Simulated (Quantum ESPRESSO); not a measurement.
# Tuning a hybrid functional on AlAs, part 3 of 3

Aim: the gap of AlAs for a series of mixing parameters, and the slope.

Quantum ESPRESSO 7.5; DFT PBE, scalar-relativistic, plane waves, PseudoDojo norm-conserving pseudopotentials, table sr-pbe-0.4.1-standard (the session's first sound run).

So far. Step 6 (Hybrid run, α = 0.15): At α = 0.15 the gap is 2.296 eV, +299 meV from α = 0.1.

## Step 7: Hybrid run, α = 0.2

Level of this step: DFT PBE0-type hybrid, scalar-relativistic, plane waves, PseudoDojo norm-conserving pseudopotentials, table sr-pbe-0.4.1-standard (Quantum ESPRESSO).

Against step 6, at the same geometry, the exact exchange changes.

scf.in

```
&CONTROL
  calculation = 'scf'
  prefix      = 'x'
  outdir      = './tmp'
  pseudo_dir  = './pseudo'
  tprnfor     = .false.
  tstress     = .false.
/
&SYSTEM
  ibrav        = 0
  nat          = 2
  ntyp         = 2
  ecutwfc      = 84.0
  input_dft    = 'pbe0'
  occupations  = 'fixed'
  nbnd         = 11
  nqx1         = 4
  nqx2         = 4
  nqx3         = 4
  ecutfock     = 126
  exx_fraction = 0.2
/
&ELECTRONS
  conv_thr         = 1.0d-08
  mixing_beta      = 0.7
  electron_maxstep = 100
/
ATOMIC_SPECIES
 Al     26.9815  Al.upf
 As     74.9216  As.upf
CELL_PARAMETERS angstrom
     0.000000000    2.830400000    2.830400000
     2.830400000    0.000000000    2.830400000
     2.830400000    2.830400000    0.000000000
ATOMIC_POSITIONS crystal
 Al     0.000000000   0.000000000   0.000000000
 As     0.750000000   0.750000000   0.750000000
K_POINTS automatic
 4 4 4 0 0 0
```

Started as:

```bash
$ OMP_NUM_THREADS=1 mpirun -n 4 pw.x -nk 4 -in scf.in > scf.out
```

What it wrote:

```text
[banner, memory and clock lines left out]
Program PWSCF v.7.5

     IMPORTANT: XC functional enforced from input :
     Exchange-correlation= PBE0
                           (   6   4   8   4   0   0   0)
     EXX-fraction              =        0.25
     Any further DFT definition will be discarded
     Please, verify this is what you really want

     EXX fraction changed:   0.20
     Message from routine setup :
     BEWARE: nonlinear core correction is not consistent with hybrid XC
[...]
convergence has been achieved in   1 iterations

     Using ACE for calculation of exact exchange
     ACE projected onto    11 (nbndproj) and applied to    11 (nbnd) bands
     BEWARE: negative dexx:  -0.803E-08

!!   total energy              =    -211.11373343 Ry
     Harris-Foulkes estimate   =    -211.11373343 Ry
     est. exchange err (dexx)  =          8.0E-09 Ry
     - averaged Fock potential =       7.33654671 Ry
     + Fock energy (ACE)       =      -3.66826748 Ry

     EXX self-consistency reached

     XML data file, charge density, pseudopotentials, collected wavefunctions
```

Run time: 72 s. Hardware: 4 MPI ranks of Arm Neoverse V2, shared host; peak memory 0.29 GiB.

At α = 0.2 the gap is 2.601 eV, +304 meV from α = 0.15.

## Step 8: Hybrid run, α = 0.25

The geometry of step 7 again, with the exact exchange changed.

scf.in: that of step 7 with these lines changed.

```diff
@@ -20,3 +20,3 @@
   ecutfock     = 126
-  exx_fraction = 0.2
+  exx_fraction = 0.25
 /
```

What it wrote:

```text
[banner, memory and clock lines left out]
Program PWSCF v.7.5

     IMPORTANT: XC functional enforced from input :
     Exchange-correlation= PBE0
                           (   6   4   8   4   0   0   0)
     EXX-fraction              =        0.25
     Any further DFT definition will be discarded
     Please, verify this is what you really want

     EXX fraction changed:   0.25
     Message from routine setup :
     BEWARE: nonlinear core correction is not consistent with hybrid XC
[...]
convergence has been achieved in   1 iterations

     Using ACE for calculation of exact exchange
     ACE projected onto    11 (nbndproj) and applied to    11 (nbnd) bands
     BEWARE: negative dexx:  -0.428E-08

!!   total energy              =    -209.68810145 Ry
     Harris-Foulkes estimate   =    -209.68810145 Ry
     est. exchange err (dexx)  =          4.3E-09 Ry
     - averaged Fock potential =       9.16808917 Ry
     + Fock energy (ACE)       =      -4.58404946 Ry

     EXX self-consistency reached

     XML data file, charge density, pseudopotentials, collected wavefunctions
```

Run time: 83 s. Hardware: 4 MPI ranks; peak memory 0.29 GiB.

At α = 0.25 the gap is 2.910 eV, +309 meV from α = 0.2.

## Step 9: Hybrid run, α = 0.3

Against step 8, at the same geometry, the exact exchange changes.

scf.in: that of step 8 with these lines changed.

```diff
@@ -20,3 +20,3 @@
   ecutfock     = 126
-  exx_fraction = 0.25
+  exx_fraction = 0.3
 /
```

What it wrote:

```text
[banner, memory and clock lines left out]
Program PWSCF v.7.5

     IMPORTANT: XC functional enforced from input :
     Exchange-correlation= PBE0
                           (   6   4   8   4   0   0   0)
     EXX-fraction              =        0.25
     Any further DFT definition will be discarded
     Please, verify this is what you really want

     EXX fraction changed:   0.30
     Message from routine setup :
     BEWARE: nonlinear core correction is not consistent with hybrid XC
[...]
convergence has been achieved in   1 iterations

     Using ACE for calculation of exact exchange
     ACE projected onto    11 (nbndproj) and applied to    11 (nbnd) bands
     BEWARE: negative dexx:  -0.985E-09

!!   total energy              =    -208.26397504 Ry
     Harris-Foulkes estimate   =    -208.26397504 Ry
     est. exchange err (dexx)  =          9.8E-10 Ry
     - averaged Fock potential =      10.99864768 Ry
     + Fock energy (ACE)       =      -5.49932850 Ry

     EXX self-consistency reached

     XML data file, charge density, pseudopotentials, collected wavefunctions
```

Wall time 92 s (4 MPI ranks); peak memory 0.29 GiB.

At α = 0.3 the gap is 3.224 eV, +314 meV from α = 0.25.

## Step 10: Hybrid run, α = 0.35

Against step 9, at the same geometry, the exact exchange changes.

scf.in: that of step 9 with these lines changed.

```diff
@@ -20,3 +20,3 @@
   ecutfock     = 126
-  exx_fraction = 0.3
+  exx_fraction = 0.35
 /
```

What it wrote:

```text
[banner, memory and clock lines left out]
Program PWSCF v.7.5

     IMPORTANT: XC functional enforced from input :
     Exchange-correlation= PBE0
                           (   6   4   8   4   0   0   0)
     EXX-fraction              =        0.25
     Any further DFT definition will be discarded
     Please, verify this is what you really want

     EXX fraction changed:   0.35
     Message from routine setup :
     BEWARE: nonlinear core correction is not consistent with hybrid XC
[...]
convergence has been achieved in   1 iterations

     Using ACE for calculation of exact exchange
     ACE projected onto    11 (nbndproj) and applied to    11 (nbnd) bands
     BEWARE: negative dexx:  -0.967E-08

!!   total energy              =    -206.84136150 Ry
     Harris-Foulkes estimate   =    -206.84136150 Ry
     est. exchange err (dexx)  =          9.7E-09 Ry
     - averaged Fock potential =      12.82825605 Ry
     + Fock energy (ACE)       =      -6.41412282 Ry

     EXX self-consistency reached

     XML data file, charge density, pseudopotentials, collected wavefunctions
```

It took 90 s on 4 MPI ranks; peak memory 0.29 GiB; 6 min of CPU time.

At α = 0.35 the gap is 3.543 eV, +319 meV from α = 0.3.

## Step 11: Hybrid run, α = 0.4

Against step 10, at the same geometry, the exact exchange changes.

scf.in: that of step 10 with these lines changed.

```diff
@@ -20,3 +20,3 @@
   ecutfock     = 126
-  exx_fraction = 0.35
+  exx_fraction = 0.4
 /
```

What it wrote:

```text
[banner, memory and clock lines left out]
Program PWSCF v.7.5

     IMPORTANT: XC functional enforced from input :
     Exchange-correlation= PBE0
                           (   6   4   8   4   0   0   0)
     EXX-fraction              =        0.25
     Any further DFT definition will be discarded
     Please, verify this is what you really want

     EXX fraction changed:   0.40
     Message from routine setup :
     BEWARE: nonlinear core correction is not consistent with hybrid XC
[...]
convergence has been achieved in   1 iterations

     Using ACE for calculation of exact exchange
     ACE projected onto    11 (nbndproj) and applied to    11 (nbnd) bands
     BEWARE: negative dexx:  -0.401E-08

!!   total energy              =    -205.42026855 Ry
     Harris-Foulkes estimate   =    -205.42026855 Ry
     est. exchange err (dexx)  =          4.0E-09 Ry
     - averaged Fock potential =      14.65693276 Ry
     + Fock energy (ACE)       =      -7.32847044 Ry

     EXX self-consistency reached

     XML data file, charge density, pseudopotentials, collected wavefunctions
```

It took 1.7 min on 4 MPI ranks; peak memory 0.29 GiB.

At α = 0.4 the gap is 3.866 eV, +324 meV from α = 0.35.

## Step 12: Hybrid run, α = 0.45

The geometry of step 11 again, with the exact exchange changed.

scf.in: that of step 11 with these lines changed.

```diff
@@ -20,3 +20,3 @@
   ecutfock     = 126
-  exx_fraction = 0.4
+  exx_fraction = 0.45
 /
```

What it wrote:

```text
[banner, memory and clock lines left out]
Program PWSCF v.7.5

     IMPORTANT: XC functional enforced from input :
     Exchange-correlation= PBE0
                           (   6   4   8   4   0   0   0)
     EXX-fraction              =        0.25
     Any further DFT definition will be discarded
     Please, verify this is what you really want

     EXX fraction changed:   0.45
     Message from routine setup :
     BEWARE: nonlinear core correction is not consistent with hybrid XC
[...]
convergence has been achieved in   1 iterations

     Using ACE for calculation of exact exchange
     ACE projected onto    11 (nbndproj) and applied to    11 (nbnd) bands
     BEWARE: negative dexx:  -0.742E-08

!!   total energy              =    -204.00070438 Ry
     Harris-Foulkes estimate   =    -204.00070438 Ry
     est. exchange err (dexx)  =          7.4E-09 Ry
     - averaged Fock potential =      16.48472892 Ry
     + Fock energy (ACE)       =      -8.24237106 Ry

     EXX self-consistency reached

     XML data file, charge density, pseudopotentials, collected wavefunctions
```

It took 100 s on 4 MPI ranks; peak memory 0.29 GiB; 6.6 min of CPU time.

At α = 0.45 the gap is 4.194 eV, +328 meV from α = 0.4.

## Step 13: Summary of results

```
α = 0.01 : gap 1.473 eV
α = 0.05 : gap 1.704 eV
α = 0.1  : gap 1.998 eV
α = 0.15 : gap 2.296 eV
α = 0.2  : gap 2.601 eV
α = 0.25 : gap 2.910 eV
α = 0.3  : gap 3.224 eV
α = 0.35 : gap 3.543 eV
α = 0.4  : gap 3.866 eV
α = 0.45 : gap 4.194 eV
```

**Reading.** The gap grows almost linearly with the share α of exact exchange: E_g = 1.38 eV + 6.18 eV · α, with a largest miss of 29 meV. The exchange is unscreened, so its long-range part is mixed in too and converges slowly with the mesh. The gap is read on the 4×4×4 mesh, with exchange summed on 4×4×4 points; an extremum off the mesh would lower it, and a coarse exchange sum shifts gap and slope. Total energies of these runs are not comparable with the semilocal one. The pseudopotentials and their core corrections were made with PBE. Spin–orbit coupling is left out.

[Launcher and loader lines and one remark on files are left out of these logs.]

[Logs are printed without paths, hosts, clocks, repeated set-up lines and the standing remarks that a program may print on its own settings, such as how far it seeks lower states.]

[Hosts, paths, dates, database ids (printed as entryN), source tags and the programs' standing remarks are cut or masked in the printed files.]
